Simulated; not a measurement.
## How many bands does the GW gap of SrTiO3 (I4/mcm) need?

How do accuracy and time trade against each other in G0W0 on SrTiO3 (I4/mcm)?

Main program and level: unnamed code; G0W0 on PBE, plane waves, PAW.

Report form: the programs' logs are mostly left out.

### 1. The structure

The structure is tetragonal, space group I4/mcm (No. 140). Conventional cell: a = 5.511 Å, b = 5.511 Å, c = 7.796 Å, α = 90.00°, β = 90.00°, γ = 90.00°. Nearest to Sr lie 12 O at 2.73 to 2.78 Å. Nearest to Ti lie 6 O at 1.95 Å. Nearest to O lie 2 Ti at 1.95 Å and 4 Sr at 2.76 Å. O has 2 Ti at 1.95 Å and 4 Sr at 2.73 to 2.78 Å nearest. Farther neighbours and most contacts between anions are not listed.

The cell and positions come from the Crystallography Open Database and are kept as given unless a step says otherwise. The default PAW set here is soft_2. Its files were made with PBE.

### 2. 89 empty bands, screening to 48 eV

Now the one-shot GW correction: screening in the RPA, then the self-energy of the levels asked for.

Contents of input.yaml:

```yaml
crystal:
  lattice:
    - [-2.7555, 2.7555, 3.898]
    - [2.7555, -2.7555, 3.898]
    - [2.7555, 2.7555, -3.898]
  atoms:
    - { symbol: Sr, position: [0.75, 0.25, 0.5] }
    - { symbol: Sr, position: [0.25, 0.75, 0.5] }
    - { symbol: Ti, position: [0.0, 0.0, 0.0] }
    - { symbol: Ti, position: [0.5, 0.5, 0.0] }
    - { symbol: O, position: [0.25, 0.25, 0.0] }
    - { symbol: O, position: [0.75, 0.75, 0.0] }
    - { symbol: O, position: [0.7451, 0.2451, 0.9902] }
    - { symbol: O, position: [0.2451, 0.2549, 0.5] }
    - { symbol: O, position: [0.2549, 0.7549, 0.0098] }
    - { symbol: O, position: [0.7549, 0.7451, 0.5] }
kpoints:
  mp_grid: { grid: [4, 4, 4] }
hamiltonian:
  xc: pbe
scf:
  occupations: { method: fixed }
gw:
  n_empty_bands: 89
  ecut_chi: 48
  qp_bands: [v3, c3]
  qp_kpoints: band_edges
  screening: { model: contour_deformation }
```

Started as:

```sh
$ dft run input.yaml --threads 3 --pin off --max-ram 92160MiB --backend cuda --events-out ev --progress --plain --runs-dir out --devices 1 --max-vram 13GiB  # rebuilt from the run's record
```

It took 6.7 s on 1 × NVIDIA H100 80GB HBM3 (shared by 6 runs) with 3 threads of AMD EPYC 7R13 (Zen 3), shared host; peak memory 1.2 GiB; 11 s of CPU time.

This step gave:

```
bands summed                                 : 129
RPA ε∞ on this mesh (eigenvalues)            : 6.244, 6.244, 6.245
plane waves in the screening matrix          : 89
q-points in the mesh                         : 64
G0W0 gap on the mesh                         : 3.682 eV
k of the valence top                         : 0, 0, 0
k of the conduction bottom                   : 0, 0, 0
starting gap on the mesh                     : 1.901 eV
Z at the valence top                         : 0.7328
Z at the conduction bottom                   : 0.7492
least direct G0W0 gap on the computed points : 3.682 eV
```

The gap on the mesh goes from 1.90 eV to 3.68 eV, a correction of +1.78 eV. Between the two edge states, bare exchange in place of the xc potential would open the gap by 12.69 eV, and correlation takes back 10.91 eV.

### 3. 252 empty bands, screening to 96 eV

Another rung: the empty bands reach about as high as the screening cutoff, so the two stay in balance.

Edit input.yaml of step 2 so:

```diff
@@ -23,4 +23,4 @@
 gw:
-  n_empty_bands: 89
-  ecut_chi: 48
+  n_empty_bands: 252
+  ecut_chi: 96
   qp_bands: [v3, c3]
```

It took 9.7 s on 1 × NVIDIA H100 80GB HBM3 (shared by 6 runs) with 3 threads; peak memory 1.4 GiB; 16 s of CPU time.

This step gave:

```
bands summed                                 : 292
RPA ε∞ on this mesh (eigenvalues)            : 6.209, 6.209, 6.210
plane waves in the screening matrix          : 259
q-points in the mesh                         : 64
G0W0 gap on the mesh                         : 3.449 eV
k of the valence top                         : 0, 0, 0
k of the conduction bottom                   : 0, 0, 0
starting gap on the mesh                     : 1.901 eV
Z at the valence top                         : 0.7237
Z at the conduction bottom                   : 0.7432
least direct G0W0 gap on the computed points : 3.449 eV
```

Against the run with 4×4×4 mesh, 89 empty bands, screening to 48 eV, the gap moves by −0.23 eV.

### 4. 544 empty bands, screening to 160 eV

Edit input.yaml of step 3 so:

```diff
@@ -23,4 +23,4 @@
 gw:
-  n_empty_bands: 252
-  ecut_chi: 96
+  n_empty_bands: 544
+  ecut_chi: 160.0
   qp_bands: [v3, c3]
```

Run time: 36 s. Hardware: 1 × NVIDIA H100 80GB HBM3 (shared by 6 runs) with 3 threads; peak memory 2.2 GiB.

Numbers from this step:

- bands summed: 584
- RPA ε∞ on this mesh (eigenvalues): 6.136, 6.136, 6.137
- plane waves in the screening matrix: 537
- G0W0 gap on the mesh: 3.465 eV
- k of the valence top: 0, 0, 0
- k of the conduction bottom: 0, 0, 0
- starting gap on the mesh: 1.901 eV
- least direct G0W0 gap on the computed points: 3.465 eV

Against the run with 4×4×4 mesh, 252 empty bands, screening to 96 eV, the gap moves by +0.016 eV.

### 5. Changing the k mesh: 2×2×2 mesh, 252 empty bands, screening to 96 eV

Only the mesh changes. It samples the long-range screening, which converges on its own terms. Bands and cutoff differ from the step before, so it is read against an earlier run that matches them.

Edit input.yaml of step 4 so:

```diff
@@ -17,3 +17,3 @@
 kpoints:
-  mp_grid: { grid: [4, 4, 4] }
+  mp_grid: { grid: [2, 2, 2] }
 hamiltonian:
@@ -23,4 +23,4 @@
 gw:
-  n_empty_bands: 544
-  ecut_chi: 160.0
+  n_empty_bands: 252
+  ecut_chi: 96
   qp_bands: [v3, c3]
```

The job ended after 4.4 s (1 × NVIDIA H100 80GB HBM3 (shared by 6 runs) with 3 threads; peak memory 1.1 GiB; 5.2 s of CPU time).

This step gave:

* bands summed: 292
* RPA ε∞ on this mesh (eigenvalues): 8.649, 8.652, 8.652
* plane waves in the screening matrix: 259
* G0W0 gap on the mesh: 3.244 eV
* k of the valence top: 0, 0, 0
* k of the conduction bottom: 0, 0, 0
* starting gap on the mesh: 1.789 eV
* least direct G0W0 gap on the computed points: 3.244 eV

Against the run with 4×4×4 mesh, 252 empty bands, screening to 96 eV, the gap moves by −0.20 eV, while the start moved by −0.11 eV.

### 6. Changing the frequency model: 4×4×4 mesh, 252 empty bands, screening to 96 eV, plasmon pole

A plasmon pole stands in for the full frequency dependence of the screening; this run shows what that costs in accuracy.

Edit input.yaml of step 5 so:

```diff
@@ -17,3 +17,3 @@
 kpoints:
-  mp_grid: { grid: [2, 2, 2] }
+  mp_grid: { grid: [4, 4, 4] }
 hamiltonian:
@@ -27,2 +27,2 @@
   qp_kpoints: band_edges
-  screening: { model: contour_deformation }
+  screening: { model: godby_needs }
```

It took 22 s on 1 × NVIDIA H100 80GB HBM3 (shared by 6 runs) with 3 threads; peak memory 1.8 GiB; 44 s of CPU time.

This step gave:

| Quantity | Value |
| --- | --- |
| bands summed | 292 |
| plasmon-pole fit frequency | 30.52 eV |
| RPA ε∞ on this mesh (eigenvalues) | 6.209, 6.209, 6.210 |
| plane waves in the screening matrix | 259 |
| G0W0 gap on the mesh | 3.461 eV |
| k of the valence top | 0, 0, 0 |
| k of the conduction bottom | 0, 0, 0 |
| starting gap on the mesh | 1.901 eV |
| least direct G0W0 gap on the computed points | 3.461 eV |

Against the run with 4×4×4 mesh, 252 empty bands, screening to 96 eV, the gap moves by +0.012 eV.

### 7. Changing the files: 4×4×4 mesh, 252 empty bands, screening to 96 eV, hard PAW files

Other atomic data (hard PAW) test the pseudisation: the cutoff goes from 420 to 930 eV, with the same valence electrons.

Edit input.yaml of step 6 so:

```diff
@@ -20,2 +20,3 @@
   xc: pbe
+  pseudopotentials: { kind: paw, source: dft }
 scf:
@@ -27,2 +28,2 @@
   qp_kpoints: band_edges
-  screening: { model: godby_needs }
+  screening: { model: contour_deformation }
```

The job ended after 23 s (1 × NVIDIA H100 80GB HBM3 (shared by 6 runs) with 3 threads; peak memory 1.9 GiB; 36 s of CPU time).

This step gave:

* bands summed: 292
* RPA ε∞ on this mesh (eigenvalues): 6.219, 6.219, 6.220
* plane waves in the screening matrix: 259
* G0W0 gap on the mesh: 3.446 eV
* k of the valence top: 0, 0, 0
* k of the conduction bottom: 0, 0, 0
* starting gap on the mesh: 1.895 eV
* least direct G0W0 gap on the computed points: 3.446 eV

Against the run with 4×4×4 mesh, 252 empty bands, screening to 96 eV, the gap moves by −0.004 eV.

### 8. Side by side

Times are wall times on 1 × NVIDIA H100 80GB HBM3 (shared by 6 runs) with 3 threads of AMD EPYC 7R13 (Zen 3), shared host, good to a factor of about two.

```csv
mesh,files,frequency,bands summed,cutoff (eV),start (eV),G0W0 (eV),time,host memory (GiB)
4×4×4,default PAW,contour deformation,129,48,1.901,3.682,6.7 s,1.2
4×4×4,default PAW,contour deformation,292,96,1.901,3.449,9.7 s,1.4
4×4×4,default PAW,contour deformation,584,160,1.901,3.465,36 s,2.2
2×2×2,default PAW,contour deformation,292,96,1.789,3.244,4.4 s,1.1
4×4×4,default PAW,plasmon pole,292,96,1.901,3.461,22 s,1.8
4×4×4,hard PAW,contour deformation,292,96,1.895,3.446,23 s,1.9
```

The parts of the quasiparticle energy at the two band edges (eV; QP = start + Σx + Σc − Vxc):

```csv
run,edge,start,Σx,Σc,Vxc,Z,QP
129 bands,valence top,10.07,-26.08,5.08,-21.02,0.73,10.10
129 bands,conduction bottom,11.97,-12.65,-5.83,-20.29,0.75,13.78
292 bands,valence top,10.07,-26.08,4.87,-21.02,0.72,9.88
292 bands,conduction bottom,11.97,-12.65,-6.28,-20.29,0.74,13.33
584 bands,valence top,10.07,-26.08,4.61,-21.02,0.72,9.63
584 bands,conduction bottom,11.97,-12.65,-6.51,-20.29,0.74,13.09
```

### 9. What came out

| Property | Result |
| --- | --- |
| 129 bands, 48 eV | 3.682 eV |
| 292 bands, 96 eV | 3.449 eV |
| 584 bands, 160 eV | 3.465 eV |
| mesh and start | 4×4×4, PBE |

From 129 to 584 bands the gap moves by −0.22 eV while the time grows 5.3-fold. Σc changes by −0.47 eV at the valence top and −0.69 eV at the conduction bottom, so the levels themselves move more than the gap between them. The gap turns back along the series, so no limit is drawn from it. On the 2×2×2 mesh in place of 4×4×4 the gap differs by −0.20 eV, of which −0.11 eV is already in the start. The plasmon-pole model gives +0.01 eV against contour deformation, 1 % of the correction, and saved no time in this program. Hard PAW files move the gap by −0.004 eV at equal bands and cutoff, −0.01 eV of it in the start. The many-body steps are scalar-relativistic: spin-orbit coupling is not in them.

[Paths, hosts, dates, memory and timing lines, banners, echoed tables and standing remarks are left out of the program output.]

[Logs are printed without paths, hosts, clocks, repeated set-up lines and the standing remarks that a program may print on its own settings, such as how far it seeks lower states.]

[Runs of the session that timed out or met a known fault of the program may be left out.]

[Cells called generated may have been cut or substituted from an entry of the Crystallography Open Database or the Materials Project.]

[Hosts, paths, dates, database ids (printed as entryN), source tags and the programs' standing remarks are cut or masked in the printed files.]
